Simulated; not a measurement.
## Si_Al in AlN (P6_3mc), charge +1

Aim: the structure, spin and electronic states of Si_Al in AlN (P6_3mc) with charge +1. The model is a cell of 72 host atoms with 1 Al taken out and 1 Si put in.

Program: an electronic-structure code. Level of theory: plane-wave PAW DFT, r2SCAN; relaxation and single points of a defect supercell at fixed charge in a uniform background. Results are calculated unless marked as measured.

## 1. Starting point

The cell holds 72 atoms: 35 Al, 36 N and 1 Si. Cell: a = 9.320 Å, b = 9.320 Å, c = 9.956 Å, α = 90.0°, β = 90.0°, γ = 120.0°. It derives from AlN (space group P6_3mc). Nearest the centre at fractional (0.444, 0.556, 0.500): Si34 at 0.00 Å, N11 at 1.89 Å, N43 at 1.89 Å, N35 at 1.89 Å, N40 at 1.90 Å, Al9 at 3.07 Å, Al13 at 3.07 Å, Al41 at 3.07 Å. The cell carries charge +1.

Structure file:

```xyz
72
Lattice="9.3196 0.0000 0.0000 -4.6598 8.0710 0.0000 0.0000 0.0000 9.9565" Properties=species:S:1:pos:R:3 pbc="T T T"
Al    1.5533    0.8968    2.4852
Al    0.0000    1.7936    4.9743
N     1.5533    0.8968    4.3848
N     0.0000    1.7936    1.8957
Al    1.5533    0.8968    7.4634
Al    0.0000    1.7936    9.9525
N     1.5533    0.8968    9.3631
N     0.0000    1.7936    6.8739
Al    0.0000    3.5871    2.4852
Al   -1.5533    4.4839    4.9743
N     0.0000    3.5871    4.3848
N    -1.5533    4.4839    1.8957
Al    0.0000    3.5871    7.4634
Al   -1.5533    4.4839    9.9525
N     0.0000    3.5871    9.3631
N    -1.5533    4.4839    6.8739
Al   -1.5533    6.2774    2.4852
Al   -3.1065    7.1742    4.9743
N    -1.5533    6.2774    4.3848
N    -3.1065    7.1742    1.8957
Al   -1.5533    6.2774    7.4634
Al   -3.1065    7.1742    9.9525
N    -1.5533    6.2774    9.3631
N    -3.1065    7.1742    6.8739
Al    4.6598    0.8968    2.4852
Al    3.1065    1.7936    4.9743
N     4.6598    0.8968    4.3848
N     3.1065    1.7936    1.8957
Al    4.6598    0.8968    7.4634
Al    3.1065    1.7936    9.9525
N     4.6598    0.8968    9.3631
N     3.1065    1.7936    6.8739
Al    3.1065    3.5871    2.4852
Si    1.5533    4.4839    4.9743
N     3.1065    3.5871    4.3848
N     1.5533    4.4839    1.8957
Al    3.1065    3.5871    7.4634
Al    1.5533    4.4839    9.9525
N     3.1065    3.5871    9.3631
N     1.5533    4.4839    6.8739
Al    1.5533    6.2774    2.4852
Al    0.0000    7.1742    4.9743
N     1.5533    6.2774    4.3848
N     0.0000    7.1742    1.8957
Al    1.5533    6.2774    7.4634
Al    0.0000    7.1742    9.9525
N     1.5533    6.2774    9.3631
N     0.0000    7.1742    6.8739
Al    7.7663    0.8968    2.4852
Al    6.2130    1.7936    4.9743
N     7.7663    0.8968    4.3848
N     6.2130    1.7936    1.8957
Al    7.7663    0.8968    7.4634
Al    6.2130    1.7936    9.9525
N     7.7663    0.8968    9.3631
N     6.2130    1.7936    6.8739
Al    6.2130    3.5871    2.4852
Al    4.6598    4.4839    4.9743
N     6.2130    3.5871    4.3848
N     4.6598    4.4839    1.8957
Al    6.2130    3.5871    7.4634
Al    4.6598    4.4839    9.9525
N     6.2130    3.5871    9.3631
N     4.6598    4.4839    6.8739
Al    4.6598    6.2774    2.4852
Al    3.1065    7.1742    4.9743
N     4.6598    6.2774    4.3848
N     3.1065    7.1742    1.8957
Al    4.6598    6.2774    7.4634
Al    3.1065    7.1742    9.9525
N     4.6598    6.2774    9.3631
N     3.1065    7.1742    6.8739
```

Known beforehand: the electronic dielectric constant, (4.49, 4.49, 4.72), and the static one, (8.15, 8.15, 9.65), computed on the host (DFPT, PBEsol, on the r2SCAN cell), and a cell off the functional's own equilibrium shifts the ionic part.

The cell's shortest repeat is 9.3 Å.

## 2. Relaxation, r2SCAN

Random displacements of about 0.05 Å break the site symmetry at the start, so that the relaxation can reach a distorted minimum if there is one. Forces are taken at one point at (¼, ¼, ¼). The cell holds 1 electron fewer than the neutral one, with a uniform background that keeps it neutral on the whole.

qp1.relax/input.yaml

```yaml
crystal:
  lattice:
    - [9.31956554, 9.0e-08, 0.0]
    - [-4.65978284, 8.07098046, 0.0]
    - [0.0, 0.0, 9.95647772]
  atoms:
    - { symbol: Al, position: [0.22222222, 0.11111111, 0.24960167] }
    - { symbol: Al, position: [0.11111111, 0.22222222, 0.49960167] }
    - { symbol: "N", position: [0.22222222, 0.11111111, 0.44039833] }
    - { symbol: "N", position: [0.11111111, 0.22222222, 0.19039833] }
    - { symbol: Al, position: [0.22222222, 0.11111111, 0.74960167] }
    - { symbol: Al, position: [0.11111111, 0.22222222, 0.99960167] }
    - { symbol: "N", position: [0.22222222, 0.11111111, 0.94039833] }
    - { symbol: "N", position: [0.11111111, 0.22222222, 0.69039833] }
    - { symbol: Al, position: [0.22222222, 0.44444444, 0.24960167] }
    - { symbol: Al, position: [0.11111111, 0.55555556, 0.49960167] }
    - { symbol: "N", position: [0.22222222, 0.44444444, 0.44039833] }
    - { symbol: "N", position: [0.11111111, 0.55555556, 0.19039833] }
    - { symbol: Al, position: [0.22222222, 0.44444444, 0.74960167] }
    - { symbol: Al, position: [0.11111111, 0.55555556, 0.99960167] }
    - { symbol: "N", position: [0.22222222, 0.44444444, 0.94039833] }
    - { symbol: "N", position: [0.11111111, 0.55555556, 0.69039833] }
    - { symbol: Al, position: [0.22222222, 0.77777778, 0.24960167] }
    - { symbol: Al, position: [0.11111111, 0.88888889, 0.49960167] }
    - { symbol: "N", position: [0.22222222, 0.77777778, 0.44039833] }
    - { symbol: "N", position: [0.11111111, 0.88888889, 0.19039833] }
    - { symbol: Al, position: [0.22222222, 0.77777778, 0.74960167] }
    - { symbol: Al, position: [0.11111111, 0.88888889, 0.99960167] }
    - { symbol: "N", position: [0.22222222, 0.77777778, 0.94039833] }
    - { symbol: "N", position: [0.11111111, 0.88888889, 0.69039833] }
    - { symbol: Al, position: [0.55555556, 0.11111111, 0.24960167] }
    - { symbol: Al, position: [0.44444444, 0.22222222, 0.49960167] }
    - { symbol: "N", position: [0.55555556, 0.11111111, 0.44039833] }
    - { symbol: "N", position: [0.44444444, 0.22222222, 0.19039833] }
    - { symbol: Al, position: [0.55555556, 0.11111111, 0.74960167] }
    - { symbol: Al, position: [0.44444444, 0.22222222, 0.99960167] }
    - { symbol: "N", position: [0.55555556, 0.11111111, 0.94039833] }
    - { symbol: "N", position: [0.44444444, 0.22222222, 0.69039833] }
    - { symbol: Al, position: [0.55555556, 0.44444444, 0.24960167] }
    - { symbol: Si, position: [0.44444444, 0.55555556, 0.49960167] }
    - { symbol: "N", position: [0.55555556, 0.44444444, 0.44039833] }
    - { symbol: "N", position: [0.44444444, 0.55555556, 0.19039833] }
    - { symbol: Al, position: [0.55555556, 0.44444444, 0.74960167] }
    - { symbol: Al, position: [0.44444444, 0.55555556, 0.99960167] }
    - { symbol: "N", position: [0.55555556, 0.44444444, 0.94039833] }
    - { symbol: "N", position: [0.44444444, 0.55555556, 0.69039833] }
    - { symbol: Al, position: [0.55555556, 0.77777778, 0.24960167] }
    - { symbol: Al, position: [0.44444444, 0.88888889, 0.49960167] }
    - { symbol: "N", position: [0.55555556, 0.77777778, 0.44039833] }
    - { symbol: "N", position: [0.44444444, 0.88888889, 0.19039833] }
    - { symbol: Al, position: [0.55555556, 0.77777778, 0.74960167] }
    - { symbol: Al, position: [0.44444444, 0.88888889, 0.99960167] }
    - { symbol: "N", position: [0.55555556, 0.77777778, 0.94039833] }
    - { symbol: "N", position: [0.44444444, 0.88888889, 0.69039833] }
    - { symbol: Al, position: [0.88888889, 0.11111111, 0.24960167] }
    - { symbol: Al, position: [0.77777778, 0.22222222, 0.49960167] }
    - { symbol: "N", position: [0.88888889, 0.11111111, 0.44039833] }
    - { symbol: "N", position: [0.77777778, 0.22222222, 0.19039833] }
    - { symbol: Al, position: [0.88888889, 0.11111111, 0.74960167] }
    - { symbol: Al, position: [0.77777778, 0.22222222, 0.99960167] }
    - { symbol: "N", position: [0.88888889, 0.11111111, 0.94039833] }
    - { symbol: "N", position: [0.77777778, 0.22222222, 0.69039833] }
    - { symbol: Al, position: [0.88888889, 0.44444444, 0.24960167] }
    - { symbol: Al, position: [0.77777778, 0.55555556, 0.49960167] }
    - { symbol: "N", position: [0.88888889, 0.44444444, 0.44039833] }
    - { symbol: "N", position: [0.77777778, 0.55555556, 0.19039833] }
    - { symbol: Al, position: [0.88888889, 0.44444444, 0.74960167] }
    - { symbol: Al, position: [0.77777778, 0.55555556, 0.99960167] }
    - { symbol: "N", position: [0.88888889, 0.44444444, 0.94039833] }
    - { symbol: "N", position: [0.77777778, 0.55555556, 0.69039833] }
    - { symbol: Al, position: [0.88888889, 0.77777778, 0.24960167] }
    - { symbol: Al, position: [0.77777778, 0.88888889, 0.49960167] }
    - { symbol: "N", position: [0.88888889, 0.77777778, 0.44039833] }
    - { symbol: "N", position: [0.77777778, 0.88888889, 0.19039833] }
    - { symbol: Al, position: [0.88888889, 0.77777778, 0.74960167] }
    - { symbol: Al, position: [0.77777778, 0.88888889, 0.99960167] }
    - { symbol: "N", position: [0.88888889, 0.77777778, 0.94039833] }
    - { symbol: "N", position: [0.77777778, 0.88888889, 0.69039833] }
  host:
    repeats: [3, 3, 2]
    atoms:
      - { symbol: Al, position: [0.66666667, 0.33333333, 0.49920333] }
      - { symbol: Al, position: [0.33333333, 0.66666667, 0.99920333] }
      - { symbol: "N", position: [0.66666667, 0.33333333, 0.88079667] }
      - { symbol: "N", position: [0.33333333, 0.66666667, 0.38079667] }
total_charge: 1
basis:
  ecutwfc: 500
  xc_grid: 2
hamiltonian:
  xc: r2scan
  pseudopotentials: { kind: paw, paw: { folder: soft_1 } }
kpoints:
  mp_grid: { grid: [1, 1, 1], shift: [0.25, 0.25, 0.25] }
scf:
  occupations: { method: fixed }
  max_iter: 60
output:
  forces: true
  charged_corrections:
    epsilon: [4.49, 4.49, 4.72]
    static_epsilon: [8.15, 8.15, 9.65]
    defect_position: [0.444444, 0.555556, 0.499602]
relax:
  f_tol: 0.02
  max_steps: 80
  random_displacement: { amplitude: 0.05, seed: 8631 }
checkpoint:
  write: "../qp1.relax.run"
  compress: false
  write_wavefunctions: true
  write_every: 100000
```

On the command line:

```sh
$ dft run input.yaml --threads 4 --pin off --max-ram 7536MiB --backend cpu --events-out ev --progress --plain --runs-dir out
```

Numbers of over 12 decimals in the logs are rounded to 6 here.

The log of the run:

```text
[... repeated set-up lines and file paths are left out, and long positions are rounded to six places ...]
Engine: dft, aarch64-unknown-linux-gnu
Pseudopotentials: kind: paw
Pseudopotential: Al, paw, valence charge 3, recommended cutoff 500 eV (meta_gga), soft_1/Al.paw
Pseudopotential: N, paw, valence charge 5, recommended cutoff 500 eV (meta_gga), soft_1/N.paw
Pseudopotential: Si, paw, valence charge 4, recommended cutoff 500 eV (meta_gga), soft_1/Si.paw
Functional definition: r2SCAN
  parameter k0 = 0.174
  parameter k1 = 0.065
  parameter a1 = 4.9479
  exchange = r2scan_x(k0 = k0, k1 = k1, a1 = a1)
  correlation = r2scan_c
Crystal: 72 atoms, lattice volume = 748.907 Å³
Basis set: ecut = 500 eV, 18913 PW (Γ), exchange–correlation on 144×144×150 points (8 copies of the dense FFT grid, shifted against one another)
Bands: 216, of which v1, the nominal top of the filled ones, is band 144 counted from 1 (143 counted from 0)
Symmetry: 1 space group operations
k-points: 1
Non-local potential: Al, projectors of the file, l = 0: 2, l = 1: 2, l = 2: 1
Non-local potential: N, projectors of the file, l = 0: 2, l = 1: 2, l = 2: 1
Non-local potential: Si, projectors of the file, l = 0: 2, l = 1: 2, l = 2: 1
PAW form: soft (Blöchl's): semilocal exchange-correlation on the pseudo side does not see the compensation charge
PAW frozen core: Al, regenerated for the run's functional (the file was generated under x = pbe(κ = 0.804, μ = 0.219515), c = pbe(β = 0.066725))
PAW frozen core: N, regenerated for the run's functional (the file was generated under x = pbe(κ = 0.804, μ = 0.219515), c = pbe(β = 0.066725))
PAW frozen core: Si, regenerated for the run's functional (the file was generated under x = pbe(κ = 0.804, μ = 0.219515), c = pbe(β = 0.066725))
PAW one-centre angular grid: Al, 302 points (default); XC on 160 Gauss nodes
PAW one-centre angular grid: N, 302 points (default); XC on 160 Gauss nodes
PAW one-centre angular grid: Si, 302 points (default); XC on 160 Gauss nodes
Initial density: superposition of atomic densities (chi_scale 0.1, normalization cell, long waves kept (reshape's long-wave potential 0.03 eV rms))
Initial wavefunctions: pseudopotential atomic-orbital guess
Functional: x = r2scan, c = r2scan; τ floored in thin density (d = 2e-4 eV/Å³)
SCF iter   1: F=—  HF=-33571.409645 eV  |F-HF|=—  |Δ(HF+E_count)|=         —  Δρ=1.39e-1  dr2=1.79e2  dr2_τ=2.00e1  ethr=3.10e-3  ⟨swp⟩=6.0  Hψ=743  notcnv=0  defer=66
preconditioner: auto → Resta (q_TF=auto, 2.327 Å⁻¹)  ε∞=3.3  [insulator: Δε(μ)=6.811 eV  Ē_g=15.300 eV  n_scr=156 (ndim 8)  ℏωp=23.0 eV  f_vac=0.000  ε∞_Penn≈3.3]
SCF iter   2: F=—  HF=-33526.726726 eV  |F-HF|=—  |Δ(HF+E_count)|=    4.47e1  Δρ=4.75e-2  dr2=1.15e1  dr2_τ=4.03e0  ethr=3.10e-3  ⟨swp⟩=4.0  Hψ=486  notcnv=0  defer=67
SCF iter   3: F=—  HF=-33530.658258 eV  |F-HF|=—  |Δ(HF+E_count)|=    3.93e0  Δρ=2.45e-2  dr2=2.93e0  dr2_τ=1.54e-1  ethr=3.10e-3  ⟨swp⟩=3.0  Hψ=318  notcnv=0  defer=68
SCF iter   4: F=—  HF=-33530.961468 eV  |F-HF|=—  |Δ(HF+E_count)|=   3.03e-1  Δρ=2.58e-3  dr2=4.12e-2  dr2_τ=5.08e-3  ethr=1.02e-3  ⟨swp⟩=3.0  Hψ=296  notcnv=0  defer=69
SCF iter   5: F=—  HF=-33530.958558 eV  |F-HF|=—  |Δ(HF+E_count)|=   2.91e-3  Δρ=9.53e-4  dr2=6.30e-3  dr2_τ=1.10e-3  ethr=1.43e-5  ⟨swp⟩=3.0  Hψ=338  notcnv=0  defer=70
SCF iter   6: F=—  HF=-33530.957170 eV  |F-HF|=—  |Δ(HF+E_count)|=   1.39e-3  Δρ=2.23e-4  dr2=4.18e-4  dr2_τ=2.72e-5  ethr=2.19e-6  ⟨swp⟩=2.0  Hψ=293  notcnv=0  defer=70
SCF iter   7: F=—  HF=-33530.957237 eV  |F-HF|=—  |Δ(HF+E_count)|=   6.63e-5  Δρ=4.34e-5  dr2=1.05e-5  dr2_τ=1.27e-6  ethr=1.45e-7  ⟨swp⟩=2.0  Hψ=292  notcnv=0  defer=70
SCF iter   8: F=-33530.957236 eV  HF=-33530.957239 eV  |F-HF|=3.12e-6  |Δ(HF+E_count)|=   2.86e-6  Δρ=2.44e-5  dr2=4.15e-6  dr2_τ=6.67e-7  ethr=3.47e-9  ⟨swp⟩=4.0  Hψ=541  notcnv=0
SCF 1 converged in 8 iterations: F = -33530.957236 eV  dr2 = 4.15e-6
  greatest PAW one-centre occupation: 0.803 electrons in one spin orbital (limit 2), on the N atom at site 55 (counted from 0), in its partial waves of l = 0
relax step   1: F+E_penalty+E_count = -33530.95723635 eV  Δ(F+E_penalty+E_count) = +0.000e0 eV  max|allowed force component| = 3.202e0 eV/Å  Δτ_max = 0.0000 Å  (8 SCF iters, dr2 threshold 1.00e-5 eV, accepted)
[... the SCF cycles and remarks between the steps are left out from here to the last step ...]
relax step   2: F+E_penalty+E_count = -33532.94647584 eV  Δ(F+E_penalty+E_count) = -1.989e0 eV  max|allowed force component| = 1.826e0 eV/Å  Δτ_max = 0.0741 Å  (6 SCF iters, dr2 threshold 1.00e-4 eV, accepted)
relax step   3: F+E_penalty+E_count = -33533.76744087 eV  Δ(F+E_penalty+E_count) = -8.210e-1 eV  max|allowed force component| = 2.706e-1 eV/Å  Δτ_max = 0.0885 Å  (6 SCF iters, dr2 threshold 1.00e-4 eV, accepted)
relax step   4: F+E_penalty+E_count = -33533.77594659 eV  Δ(F+E_penalty+E_count) = -8.506e-3 eV  max|allowed force component| = 3.411e-2 eV/Å  Δτ_max = 0.0128 Å  (5 SCF iters, dr2 threshold 4.58e-6 eV, accepted)
SCF iter   1: F=—  HF=-33533.777450 eV  |F-HF|=—  |Δ(HF+E_count)|=         —  Δρ=2.67e-4  dr2=6.54e-4  dr2_τ=2.51e-3  ethr=3.44e-6  ⟨swp⟩=4.0  Hψ=420  notcnv=0  defer=70
SCF iter   2: F=—  HF=-33533.777275 eV  |F-HF|=—  |Δ(HF+E_count)|=   1.75e-4  Δρ=1.57e-4  dr2=2.03e-4  dr2_τ=3.20e-6  ethr=2.27e-7  ⟨swp⟩=2.0  Hψ=366  notcnv=0  defer=69
SCF iter   3: F=—  HF=-33533.777225 eV  |F-HF|=—  |Δ(HF+E_count)|=   5.01e-5  Δρ=3.62e-5  dr2=6.95e-6  dr2_τ=1.69e-6  ethr=7.06e-8  ⟨swp⟩=2.0  Hψ=288  notcnv=0  defer=66
SCF iter   4: F=—  HF=-33533.776712 eV  |F-HF|=—  |Δ(HF+E_count)|=   5.13e-4  Δρ=1.33e-5  dr2=7.87e-7  dr2_τ=8.56e-8  ethr=2.41e-9  ⟨swp⟩=2.0  Hψ=294  notcnv=0  defer=66
SCF iter   5: F=-33533.776712 eV  HF=-33533.776712 eV  |F-HF|=1.98e-8  |Δ(HF+E_count)|=   4.63e-7  Δρ=3.46e-6  dr2=8.80e-8  dr2_τ=1.07e-8  ethr=3.47e-11  ⟨swp⟩=4.0  Hψ=616  notcnv=0
SCF 5 converged in 5 iterations: F = -33533.776712 eV  dr2 = 8.80e-8
relax step   5: F+E_penalty+E_count = -33533.77671202 eV  Δ(F+E_penalty+E_count) = -7.654e-4 eV  max|allowed force component| = 6.678e-3 eV/Å  Δτ_max = 0.0033 Å  (5 SCF iters, accepted)
NSCF: frozen V_eff on 1 k-points
the band table was solved once a step of the walk had ended and its energy, with any forces and stress, was formed, with the checks that follow a solve (1218 applications of the Hamiltonian). They found nothing against the state; [...]
iter 1 solved again at ethr=3.05e-11 eV; its pass at ethr=3.10e-3 eV (dr2=8.79e-8 eV) is discarded
SCF iter   1: F=—  HF=-33533.776712 eV  |F-HF|=—  |Δ(HF+E_count)|=         —  Δρ=3.46e-6  dr2=8.80e-8  dr2_τ=1.07e-8  ethr=3.05e-11  ⟨swp⟩=1.0  Hψ=602  notcnv=0
SCF iter   2: F=-33533.776712 eV  HF=-33533.776712 eV  |F-HF|=6.36e-9  |Δ(HF+E_count)|=   4.95e-9  Δρ=1.74e-6  dr2=2.16e-8  dr2_τ=1.37e-9  ethr=3.05e-11  ⟨swp⟩=3.0  Hψ=507  notcnv=0
SCF 6 converged in 2 iterations: F = -33533.776712 eV  dr2 = 2.16e-8
NSCF: frozen V_eff on 1 k-points
the band table was solved once a step of the walk had ended and its energy, with any forces and stress, was formed, with the checks that follow a solve (793 applications of the Hamiltonian). They found nothing against the state; [...]
SCF converged after 2 iterations
Free energy (F): -33533.776712 eV
Harris-Foulkes:  -33533.776712 eV  (|F-HF|=6.36e-9)
Internal energy: -33533.776712 eV  (E = F + TS)
E sigma→0 (E₀):  -33533.776712 eV
Fermi energy:    6.710801 eV
--- Per-component energies (eV) ---
  E_band       = 405.457446
  E_kinetic    = 5679.068470
  E_local      = -7611.856968  (includes V_loc(G=0)·N_el)
  E_nonlocal   = 1576.796459
  E_hartree    = 2832.928377
  E_xc         = -3474.034960
  E_vxc        = -4249.607298  (∫ρ·V_xc dr)
  E_paw        = -21820.228290  (= ΣΔE_a)
  E_vpaw       = -881.454924  (= ΣTr[D̂ρ^β])
  E_aug_tail   = 0.000442  (compensation charges beyond the density's cutoff)
  E_vtau       = 226.654314  (kinetic-family band-sum trace: ∫τ·v_τ [+ j·A + Jᵃ·Aᵃ] dr)
  E_ewald      = -10713.205693
  E_core_change = -3.244549  (= ΣΔE_core)
  E_smearing   = -0.000000  (= −TS)
  E_closure    = -0.000000  (closes the sum)
  E_deformation_potential = 17.244531  (in the stress; not in F)
  Σ components = -33533.776712   (vs F -33533.776712, Δ=0.00e0)
--- Forces (eV/Å), atoms counted from 1 ---
  atom   1  Al     0.00037310     0.00158782    -0.00015109
  atom   2  Al    -0.00243079     0.00263531    -0.00116430
  [... 6 atoms left out ...]
  atom   9  Al     0.00190324    -0.00036248     0.00177252
  [... 1 atom left out ...]
  atom  11  N     -0.00032418    -0.00385440    -0.00501491
  [... 1 atom left out ...]
  atom  13  Al     0.00071339    -0.00265162    -0.00355492
  [... 20 atoms left out ...]
  atom  34  Si     0.00115146     0.00048396     0.00474119
  atom  35  N      0.00150561    -0.00160516    -0.00585686
  [... 1 atom left out ...]
  atom  37  Al     0.00411075    -0.00278051    -0.00257648
  [... 2 atoms left out ...]
  atom  40  N     -0.00306073     0.00299675    -0.00143283
  atom  41  Al     0.00059099     0.00056972     0.00062677
  [... 1 atom left out ...]
  atom  43  N     -0.00068112     0.00065701    -0.00417261
  [... 1 atom left out ...]
  atom  45  Al    -0.00021270    -0.00071810    -0.00171934
  [... 27 atoms left out ...]
  max |Σ_I F_I| component: 2.96e-2 eV/Å
--- Charged-cell corrections in eV (Makov–Payne, q = +1.000 e, ε = [8.150, 8.150, 9.650]) ---
  F (periodic)     = -33533.776712  (uncorrected; the corrections below are reported, never added to it)
  E_corr1          = +0.262777  (monopole, q²α_M/2ε̄L, of the cell on which ε is isotropic)
  F Makov-Payne    = -33533.513935  (F + E_corr1; no measured alignment; for a localised charge, not one spread in a band: unchecked)
  no potential alignment in this run, which stands beside a crystal: run the host's input off dft write-host-input, and read the two finished runs by dft place-levels (neither reads a slab, a wire or a sheet, whose cell leaves a vacuum)
--- Band table (eV) ---
  k-point 0: bands = ["-9.3081", "-8.5767", "-8.3737", "-8.3269", [... 208 left out ...] "17.7576", "17.7631", "17.8223", "17.8412"]
--- Relaxed structure (5 steps of the walk, 5 accepted, 0 SCFs on fresh bases) ---
  F+E_penalty+E_count = -33533.77671202 eV   max|allowed force component| = 6.678e-3 eV/Å
  atoms:
    - { symbol: Al, position: [0.222456, 0.110984, 0.249278] }
    - { symbol: Al, position: [0.111846, 0.220668, 0.500504] }
    [... 6 atoms left out ...]
    - { symbol: Al, position: [0.224209, 0.445376, 0.247986] }
    [... 1 atom left out ...]
    - { symbol: N, position: [0.235536, 0.451432, 0.443543] }
    [... 1 atom left out ...]
    - { symbol: Al, position: [0.220434, 0.443467, 0.748867] }
    [... 20 atoms left out ...]
    - { symbol: Si, position: [0.444791, 0.555732, 0.500687] }
    - { symbol: N, position: [0.549279, 0.451265, 0.443567] }
    [... 1 atom left out ...]
    - { symbol: Al, position: [0.556997, 0.443542, 0.748855] }
    [... 2 atoms left out ...]
    - { symbol: N, position: [0.444984, 0.555528, 0.679518] }
    - { symbol: Al, position: [0.555142, 0.776301, 0.247989] }
    [... 1 atom left out ...]
    - { symbol: N, position: [0.549113, 0.764994, 0.443545] }
    [... 1 atom left out ...]
    - { symbol: Al, position: [0.557066, 0.780093, 0.748865] }
    [... 27 atoms left out ...]
```

Elapsed: 80 s, on 4 threads of Arm Neoverse V1, shared host; peak memory 1.6 GiB; 5.1 min of CPU time.

(Part 1 of 2 ends here.)

[Logs are printed without paths, hosts, clocks, repeated set-up lines and the standing remarks that a program may print on its own settings, such as how far it seeks lower states.]

[Hosts, paths, dates, database ids (printed as entryN), source tags and the programs' standing remarks are cut or masked in the printed files.]

[A defect's name tells the site on which it was built; relaxed atoms can leave that site.]

[For some hosts the program warned that the k-mesh of the response run may be too coarse for force constants and the static dielectric constant; such warnings are not shown here.]
